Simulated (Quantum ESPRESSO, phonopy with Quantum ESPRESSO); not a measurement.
# Grüneisen parameters and expansion of KI (Fm-3m), part 7 of 8

Aim: how the vibrations of KI shift with volume, and the expansion that follows.

Experimental results on record:
- volume expansion coefficient 113.7 1e-6/K near room temperature (given in “Descriptors for thermal expansion in solids”, 2017, arXiv:1701.03966)

Quantum ESPRESSO 7.5; DFT LDA, scalar-relativistic, plane waves, GBRV ultrasoft pseudopotentials.

So far. Step 13 (Self-consistent run, V/V0 0.985): The run ends at a pressure of -0.03 GPa. Step 14 (Born charges and dielectric tensor): The Born charges sum to zero within 0.015 e; the rest is removed before use. Acoustic frequencies in this log differ from zero by the error of the sum rule, which ph.x does not impose.

**16. Lattice dynamics at this volume, V/V0 0.985**

This step: DFT LDA, scalar-relativistic, plane waves, GBRV ultrasoft pseudopotentials (phonopy with Quantum ESPRESSO 4.10.0 / 7.5).

Wall time 10 min (8 threads of Arm Neoverse N1, shared host).

Phonopy, LO-TO term from ph.x's tensors. The phonon branches at the labelled points (cm⁻¹):

| point | branch 1 | branch 2 | branch 3 | branch 4 | branch 5 | branch 6 |
| --- | --- | --- | --- | --- | --- | --- |
| Γ | 0 | 0 | 0 | 123 | 123 | 152 |
| halfway | 22 | 22 | 70 | 127 | 127 | 131 |
| X | 26 | 26 | 46 | 127 | 127 | 133 |
| halfway | 32 | 36 | 45 | 125 | 128 | 133 |
| U | 42 | 44 | 54 | 120 | 129 | 133 |
| jump to K | 42 | 44 | 54 | 120 | 129 | 133 |
| halfway | 26 | 56 | 63 | 110 | 128 | 141 |
| Γ | 0 | 0 | 0 | 123 | 123 | 152 |
| halfway | 42 | 42 | 51 | 117 | 117 | 149 |
| L | 63 | 63 | 74 | 110 | 110 | 145 |
| halfway | 52 | 52 | 67 | 114 | 122 | 138 |
| W | 37 | 37 | 64 | 117 | 132 | 132 |
| halfway | 30 | 44 | 47 | 123 | 129 | 133 |
| X | 26 | 26 | 46 | 127 | 127 | 133 |

The phonon branches as a text plot (rows in cm⁻¹):

```
    149 |**                      ***************
    142 |  **                   *               ******
    136 |    *       ******   **                      ***    ****
    130 |     *******************                       *********
    123 |*****         ***       **********           **     ***
    117 |                 **     ****      ****     ** ******
    111 |                   **  *              ********
    104 |                     **
     98 |
     92 |
     85 |
     79 |
     73 |     ****          **                  *****
     66 |                  *  **               *     ******
     60 |    *    *         *****            ** *****      **
     54 |          **     **    ***         *  *     **
     47 |            *** *       **          **        *     ****
     41 |  **           ****               **           ** ****
     35 |              **   **     **      *              ***  *
     28 |          ****       ***  **    **                  ****
     22 | *   *****              **      **
     16 |  ***                     ***  *
      9 | *                          *  *
      3 |*                            **
         Γ           X  U|K            Γ         L        W     X
```

No mode is imaginary beyond numerical noise along the path. The highest zone-centre mode (no LO–TO term) moved by +3.3 % for a volume change of -1.5 %.

The time given is that of the 2 pw.x runs on displaced cells behind this step, not all of which are shown.

**17. Self-consistent run, V/V0 1.03**

A tight ground state at this cell gives the energy and pressure of this member.

This step: DFT LDA, scalar-relativistic, plane waves, GBRV ultrasoft pseudopotentials (Quantum ESPRESSO 7.5).

System of this step: KI. Symmetry: Fm-3m, No. 225, cubic system. The conventional cell has a = 6.851 Å, b = 6.851 Å, c = 6.851 Å, α = 90.00°, β = 90.00°, γ = 90.00°. K has 6 I at 3.43 Å nearest. I has 6 K at 3.43 Å nearest. Farther neighbours and most contacts between anions are not listed.

The input, scf.in:

```
&control
   calculation = 'scf'
   prefix = 'x'
   outdir = './tmp'
   pseudo_dir = './pseudo'
   tprnfor = .true.
   tstress = .true.
/
&system
   ibrav = 0
   nat = 2
   ntyp = 2
   ecutwfc = 40.0
   ecutrho = 240.0
   occupations = 'fixed'
   nbnd = 10
/
&electrons
   conv_thr = 1.0d-12
   mixing_beta = 0.7
   electron_maxstep = 100
/
ATOMIC_SPECIES
 K      39.0983  K.upf
 I     126.9045  I.upf
CELL_PARAMETERS angstrom
     0.000000000    3.425453828    3.425453828
     3.425453828    0.000000000    3.425453828
     3.425453828    3.425453828    0.000000000
ATOMIC_POSITIONS crystal
 K      0.000000000   0.000000000   0.000000000
 I      0.500000000   0.500000000   0.500000000
K_POINTS automatic
 8 8 8 0 0 0
```

Started as:

```
OMP_NUM_THREADS=1 mpirun -n 8 pw.x -nk 8 -in scf.in > scf.out
```

Log:

```text
[banner, memory and clock lines left out]
Program PWSCF v.7.5

     Message from routine setup:
     using ibrav=0 with symmetry is DISCOURAGED, use correct ibrav instead

     G-vector sticks info

     bravais-lattice index     =            0
     lattice parameter (alat)  =       9.1544  a.u.
     unit-cell volume          =     542.4765 (a.u.)^3
     number of atoms/cell      =            2
     number of atomic types    =            2
     number of electrons       =        16.00
[...]
atom    2 type  2   force =     0.00000000    0.00000000   -0.00000000

     Total force =     0.000000     Total SCF correction =     0.000000

     Computing stress (Cartesian axis) and pressure

          total   stress  (Ry/bohr**3)                   (kbar)     P=       -7.50
  -0.00005097   0.00000000   0.00000000           -7.50        0.00        0.00
   0.00000000  -0.00005097   0.00000000            0.00       -7.50        0.00
   0.00000000   0.00000000  -0.00005097            0.00        0.00       -7.50

     XML data file, charge density, pseudopotentials, collected wavefunctions
[key lines of the parts left out:]
!    total energy              =    -121.87443537 Ry
convergence has been achieved in  25 iterations
```

It took 15 s on 8 MPI ranks.

The run ends at a pressure of -0.75 GPa.

**18. Born charges and dielectric tensor**

In a polar crystal the Born charges and ε∞ give the long-range dipole term that a finite supercell misses.

The input, ph.in:

```
phonons
&inputph
   prefix = 'x'
   outdir = './tmp'
   fildyn = 'x.dyn'
   tr2_ph = 1.0d-18
   epsil = .true.
/
0.000000000 0.000000000 0.000000000
```

scf.in is that of step 17.

Started as:

```
OMP_NUM_THREADS=1 mpirun -n 8 ph.x -nk 8 -in ph.in > ph.out
```

Log:

```text
[banner, memory and clock lines left out]
Program PHONON v.7.5

     ./tmp/x.save/

     IMPORTANT: XC functional enforced from input :
     Exchange-correlation= PZ
                           (   1   1   0   0   0   0   0)
     Any further DFT definition will be discarded
     Please, verify this is what you really want

     G-vector sticks info

     Check: negative core charge=   -0.000002
     Reading collected, re-writing distributed wavefunctions in ./tmp/

     Number and degeneracy of irreps per q-point
       N         xq(1)         xq(2)         xq(3)   N irreps
[...]
freq (    1) =      -0.192563 [THz] =      -6.423219 [cm-1]
     freq (    2) =      -0.192563 [THz] =      -6.423219 [cm-1]
     freq (    3) =      -0.192563 [THz] =      -6.423219 [cm-1]
     freq (    4) =       3.327629 [THz] =     110.997741 [cm-1]
     freq (    5) =       3.327629 [THz] =     110.997741 [cm-1]
     freq (    6) =       3.327629 [THz] =     110.997741 [cm-1]
 **************************************************************************

     Mode symmetry, O_h (m-3m)  point group:

     freq (   1-   3) =         -6.4  [cm-1]   --> T_1u G_15  G_4- I
     freq (   4-   6) =        111.0  [cm-1]   --> T_1u G_15  G_4- I
```

Elapsed: 2.5 min, on 8 MPI ranks; 20 min of CPU time.

ε∞:

```
3.10 0.00 0.00
0.00 3.10 0.00
0.00 0.00 3.10
```

The Born charges sum to zero within 0.015 e; the rest is removed before use. Acoustic frequencies in this log differ from zero by the error of the sum rule, which ph.x does not impose.

**19. A displaced supercell**

One atom (for the harmonic constants) or a pair of atoms (for the cubic ones) is moved by a few hundredths of an ångström; the forces on all atoms give a column of force constants. The threshold is tight because the forces are small.

System of this step: KI. Symmetry: Imm2, No. 44, orthorhombic system. Conventional cell: a = 9.689 Å, b = 13.702 Å, c = 9.689 Å, α = 90.00°, β = 90.00°, γ = 90.00°. Nearest to K lie 6 I at 3.41 to 3.44 Å. Nearest to K lie 6 I at 3.43 Å. K has 6 I at 3.43 Å nearest. Nearest to I lie 6 K at 3.43 Å. Farther neighbours and most contacts between anions are not listed.

The input, disp-00001.in:

```
&control
   calculation = 'scf'
   prefix = 'x'
   outdir = './tmp'
   pseudo_dir = './pseudo'
   tprnfor = .true.
   disk_io = 'none'
/
&system
   ibrav = 0
   nat = 16
   ntyp = 2
   ecutwfc = 40.0
   ecutrho = 240.0
   occupations = 'fixed'
   nbnd = 66
/
&electrons
   conv_thr = 1.0d-11
   mixing_beta = 0.7
   electron_maxstep = 100
/
ATOMIC_SPECIES
 K      39.0983  K.upf
 I     126.9045  I.upf
CELL_PARAMETERS angstrom
     0.000000000    6.850907657    6.850907657
     6.850907657    0.000000000    6.850907657
     6.850907657    6.850907657    0.000000000
ATOMIC_POSITIONS crystal
 K      0.002064272   0.000000000   0.000000000
 K      0.500000000   0.000000000   0.000000000
 K      0.000000000   0.500000000   0.000000000
 K      0.500000000   0.500000000   0.000000000
 K      0.000000000   0.000000000   0.500000000
 K      0.500000000   0.000000000   0.500000000
 K      0.000000000   0.500000000   0.500000000
 K      0.500000000   0.500000000   0.500000000
 I      0.250000000   0.250000000   0.250000000
 I      0.750000000   0.250000000   0.250000000
 I      0.250000000   0.750000000   0.250000000
 I      0.750000000   0.750000000   0.250000000
 I      0.250000000   0.250000000   0.750000000
 I      0.750000000   0.250000000   0.750000000
 I      0.250000000   0.750000000   0.750000000
 I      0.750000000   0.750000000   0.750000000
K_POINTS automatic
 2 2 2 0 0 0
```

Started as:

```
OMP_NUM_THREADS=1 mpirun -n 4 pw.x -nk 4 -in disp-00001.in > disp-00001.out
```

Log:

```text
[banner, memory and clock lines left out]
Program PWSCF v.7.5

     Message from routine setup:
     using ibrav=0 with symmetry is DISCOURAGED, use correct ibrav instead

     G-vector sticks info

     bravais-lattice index     =            0
     lattice parameter (alat)  =      18.3089  a.u.
     unit-cell volume          =    4339.8122 (a.u.)^3
     number of atoms/cell      =           16
     number of atomic types    =            2
     number of electrons       =       128.00
[...]
atom    1 type  1   force =    -0.00000000   -0.00093486   -0.00093486
     atom    2 type  1   force =    -0.00000000    0.00014527    0.00014527
     atom    3 type  1   force =     0.00011432   -0.00000794    0.00003068
[...]
atom   15 type  2   force =     0.00000181    0.00001532    0.00001532
     atom   16 type  2   force =     0.00000022   -0.00000726   -0.00000726

     Total force =     0.001539     Total SCF correction =     0.000001
     Message from routine punch:
     Nothing written, as per user request (disk_io='none')
[key lines of the parts left out:]
!    total energy              =    -974.99445140 Ry
convergence has been achieved in  16 iterations
```

Wall time 8.4 min (4 MPI ranks); 33 min of CPU time.

**20. Phonons, V/V0 1.03**

This step: DFT LDA, scalar-relativistic, plane waves, GBRV ultrasoft pseudopotentials (phonopy with Quantum ESPRESSO 4.10.0 / 7.5).

Run time: 8.4 min. Hardware: 8 threads; 62 min of CPU time.

Phonopy, LO-TO term from ph.x's tensors. Phonon branches along the path, in cm⁻¹:

| point | branch 1 | branch 2 | branch 3 | branch 4 | branch 5 | branch 6 |
| --- | --- | --- | --- | --- | --- | --- |
| Γ | 0 | 0 | 0 | 111 | 111 | 143 |
| halfway | 23 | 23 | 64 | 115 | 115 | 123 |
| X | 28 | 28 | 48 | 115 | 115 | 120 |
| halfway | 32 | 37 | 46 | 113 | 116 | 120 |
| U | 42 | 43 | 52 | 108 | 118 | 120 |
| jump to K | 42 | 43 | 52 | 108 | 118 | 120 |
| halfway | 27 | 51 | 58 | 99 | 116 | 133 |
| Γ | 0 | 0 | 0 | 111 | 111 | 143 |
| halfway | 38 | 38 | 48 | 106 | 106 | 140 |
| L | 57 | 57 | 69 | 100 | 100 | 136 |
| halfway | 49 | 49 | 62 | 103 | 111 | 128 |
| W | 39 | 39 | 59 | 107 | 119 | 119 |
| halfway | 32 | 45 | 45 | 111 | 116 | 120 |
| X | 28 | 28 | 48 | 115 | 115 | 120 |

The phonon branches as a text plot (rows in cm⁻¹):

```
    140 |**                      ***************
    134 |  **                   *               ******
    128 |    *                **                      *
    122 |     **   ***********                         *** ******
    116 |    **************   *****                    **********
    110 |****          ****        *********          *    ****
    104 |                  *     **         ****    *******
     98 |                   *****               *****
     92 |
     86 |
     80 |
     74 |
     68 |       **                              *****
     63 |     **  *        *****               *     ****
     57 |    *              *****            ** *****    ****
     51 |          ***   ***    *              *     **
     45 |             *****      **         ***        **   *****
     39 |  **          *** ***   **        **            ***  *
     33 |             ***     **   **      *                ****
     27 |       *******         *  **    **                    **
     21 | *  ***                 **      **
     15 |  **                      ***  *
      9 | *                          *  *
      3 |*                            **
         Γ           X  U|K            Γ         L        W     X
```

No mode is imaginary beyond numerical noise along the path. The highest zone-centre mode (no LO–TO term) moved by -6.5 % for a volume change of +3.0 %.

The time given is that of the 2 pw.x runs on displaced cells behind this step, not all of which are shown.

**21. Self-consistent run, V/V0 0.97**

A tight ground state at this cell gives the energy and pressure of this member.

This step: DFT LDA, scalar-relativistic, plane waves, GBRV ultrasoft pseudopotentials (Quantum ESPRESSO 7.5).

System of this step: KI. It takes space group Fm-3m (No. 225, cubic). The conventional cell has a = 6.715 Å, b = 6.715 Å, c = 6.715 Å, α = 90.00°, β = 90.00°, γ = 90.00°. Nearest to K lie 6 I at 3.36 Å. Nearest to I lie 6 K at 3.36 Å. Farther neighbours and most contacts between anions are not listed.

scf.in, as its differences from that of step 18:

```diff
@@ -26,5 +26,5 @@
 CELL_PARAMETERS angstrom
-     0.000000000    3.425453828    3.425453828
-     3.425453828    0.000000000    3.425453828
-     3.425453828    3.425453828    0.000000000
+     0.000000000    3.357605142    3.357605142
+     3.357605142    0.000000000    3.357605142
+     3.357605142    3.357605142    0.000000000
 ATOMIC_POSITIONS crystal
```

Started as:

```
OMP_NUM_THREADS=1 mpirun -n 8 pw.x -nk 8 -in scf.in > scf.out
```

Log:

```text
[banner, memory and clock lines left out]
Program PWSCF v.7.5

     Message from routine setup:
     using ibrav=0 with symmetry is DISCOURAGED, use correct ibrav instead

     G-vector sticks info

     bravais-lattice index     =            0
     lattice parameter (alat)  =       8.9731  a.u.
     unit-cell volume          =     510.8760 (a.u.)^3
     number of atoms/cell      =            2
     number of atomic types    =            2
     number of electrons       =        16.00
[...]
atom    2 type  2   force =    -0.00000000    0.00000000   -0.00000000

     Total force =     0.000000     Total SCF correction =     0.000000

     Computing stress (Cartesian axis) and pressure

          total   stress  (Ry/bohr**3)                   (kbar)     P=        2.59
   0.00001762   0.00000000   0.00000000            2.59        0.00        0.00
   0.00000000   0.00001762  -0.00000000            0.00        2.59       -0.00
   0.00000000  -0.00000000   0.00001762            0.00       -0.00        2.59

     XML data file, charge density, pseudopotentials, collected wavefunctions
[key lines of the parts left out:]
!    total energy              =    -121.87387437 Ry
convergence has been achieved in  20 iterations
```

Run time: 13 s. Hardware: 8 MPI ranks; 1.7 min of CPU time.

The run ends at a pressure of 0.26 GPa.

**22. Zone-centre response**

In a polar crystal the Born charges and ε∞ give the long-range dipole term that a finite supercell misses.

ph.in is that of step 18.

scf.in is that of step 21.

Started as:

```
OMP_NUM_THREADS=1 mpirun -n 8 ph.x -nk 8 -in ph.in > ph.out
```

Log:

```text
[banner, memory and clock lines left out]
Program PHONON v.7.5

     ./tmp/x.save/

     IMPORTANT: XC functional enforced from input :
     Exchange-correlation= PZ
                           (   1   1   0   0   0   0   0)
     Any further DFT definition will be discarded
     Please, verify this is what you really want

     G-vector sticks info

     Check: negative core charge=   -0.000002
     Reading collected, re-writing distributed wavefunctions in ./tmp/

     Number and degeneracy of irreps per q-point
       N         xq(1)         xq(2)         xq(3)   N irreps
[...]
freq (    1) =      -0.221676 [THz] =      -7.394313 [cm-1]
     freq (    2) =      -0.221676 [THz] =      -7.394313 [cm-1]
     freq (    3) =      -0.221676 [THz] =      -7.394313 [cm-1]
     freq (    4) =       3.802634 [THz] =     126.842225 [cm-1]
     freq (    5) =       3.802634 [THz] =     126.842225 [cm-1]
     freq (    6) =       3.802634 [THz] =     126.842225 [cm-1]
 **************************************************************************

     Mode symmetry, O_h (m-3m)  point group:

     freq (   1-   3) =         -7.4  [cm-1]   --> T_1u G_15  G_4- I
     freq (   4-   6) =        126.8  [cm-1]   --> T_1u G_15  G_4- I
```

Wall time 2.4 min (8 MPI ranks); 19 min of CPU time.

The Born charges sum to zero within 0.015 e; the rest is removed before use. Acoustic frequencies in this log differ from zero by the error of the sum rule, which ph.x does not impose.

**23. Forces on a displaced cell**

One atom (for the harmonic constants) or a pair of atoms (for the cubic ones) is moved by a few hundredths of an ångström; the forces on all atoms give a column of force constants. The threshold is tight because the forces are small.

System of this step: KI. The structure is orthorhombic, space group Imm2 (No. 44). Conventional cell: a = 9.497 Å, b = 13.430 Å, c = 9.497 Å, α = 90.00°, β = 90.00°, γ = 90.00°. Nearest to K lie 6 I at 3.34 to 3.37 Å. K has 6 I at 3.36 Å nearest. Nearest to K lie 6 I at 3.36 Å. Nearest to I lie 6 K at 3.36 Å. Farther neighbours and most contacts between anions are not listed.

disp-00001.in, as its differences from that of step 19:

```diff
@@ -26,7 +26,7 @@
 CELL_PARAMETERS angstrom
-     0.000000000    6.850907657    6.850907657
-     6.850907657    0.000000000    6.850907657
-     6.850907657    6.850907657    0.000000000
+     0.000000000    6.715210283    6.715210283
+     6.715210283    0.000000000    6.715210283
+     6.715210283    6.715210283    0.000000000
 ATOMIC_POSITIONS crystal
- K      0.002064272   0.000000000   0.000000000
+ K      0.002105986   0.000000000   0.000000000
  K      0.500000000   0.000000000   0.000000000
```

Started as:

```
OMP_NUM_THREADS=1 mpirun -n 4 pw.x -nk 4 -in disp-00001.in > disp-00001.out
```

Log:

```text
[banner, memory and clock lines left out]
Program PWSCF v.7.5

     Message from routine setup:
     using ibrav=0 with symmetry is DISCOURAGED, use correct ibrav instead

     G-vector sticks info

     bravais-lattice index     =            0
     lattice parameter (alat)  =      17.9462  a.u.
     unit-cell volume          =    4087.0076 (a.u.)^3
     number of atoms/cell      =           16
     number of atomic types    =            2
     number of electrons       =       128.00
[...]
atom    1 type  1   force =    -0.00000000   -0.00117841   -0.00117841
     atom    2 type  1   force =     0.00000000    0.00015541    0.00015541
     atom    3 type  1   force =     0.00011914   -0.00000923    0.00003596
[...]
atom   15 type  2   force =     0.00000257    0.00000515    0.00000515
     atom   16 type  2   force =     0.00000021   -0.00000734   -0.00000734

     Total force =     0.001963     Total SCF correction =     0.000001
     Message from routine punch:
     Nothing written, as per user request (disk_io='none')
[key lines of the parts left out:]
!    total energy              =    -974.98959046 Ry
convergence has been achieved in  16 iterations
```

Wall time 7.9 min (4 MPI ranks).

**24. Phonons, V/V0 0.97**

This step: DFT LDA, scalar-relativistic, plane waves, GBRV ultrasoft pseudopotentials (phonopy with Quantum ESPRESSO 4.10.0 / 7.5).

Wall time 8 min (8 threads).

No mode is imaginary beyond numerical noise along the path. The highest zone-centre mode (no LO–TO term) moved by +6.8 % for a volume change of -3.0 %.

The time given is that of the 2 pw.x runs on displaced cells behind this step, not all of which are shown.

(Continued in part 8 of 8.)

[Logs are printed without paths, hosts, clocks, repeated set-up lines and the standing remarks that a program may print on its own settings, such as how far it seeks lower states.]

[Hosts, paths, dates, database ids (printed as entryN), source tags and the programs' standing remarks are cut or masked in the printed files.]

[A step with changed settings may run another functional than the one named; its input shows which.]

[Pressures of single members of a volume series are the stress at the run's cutoff; with an incomplete basis they can lie off −dE/dV of the same runs, and they are not shown converged.]
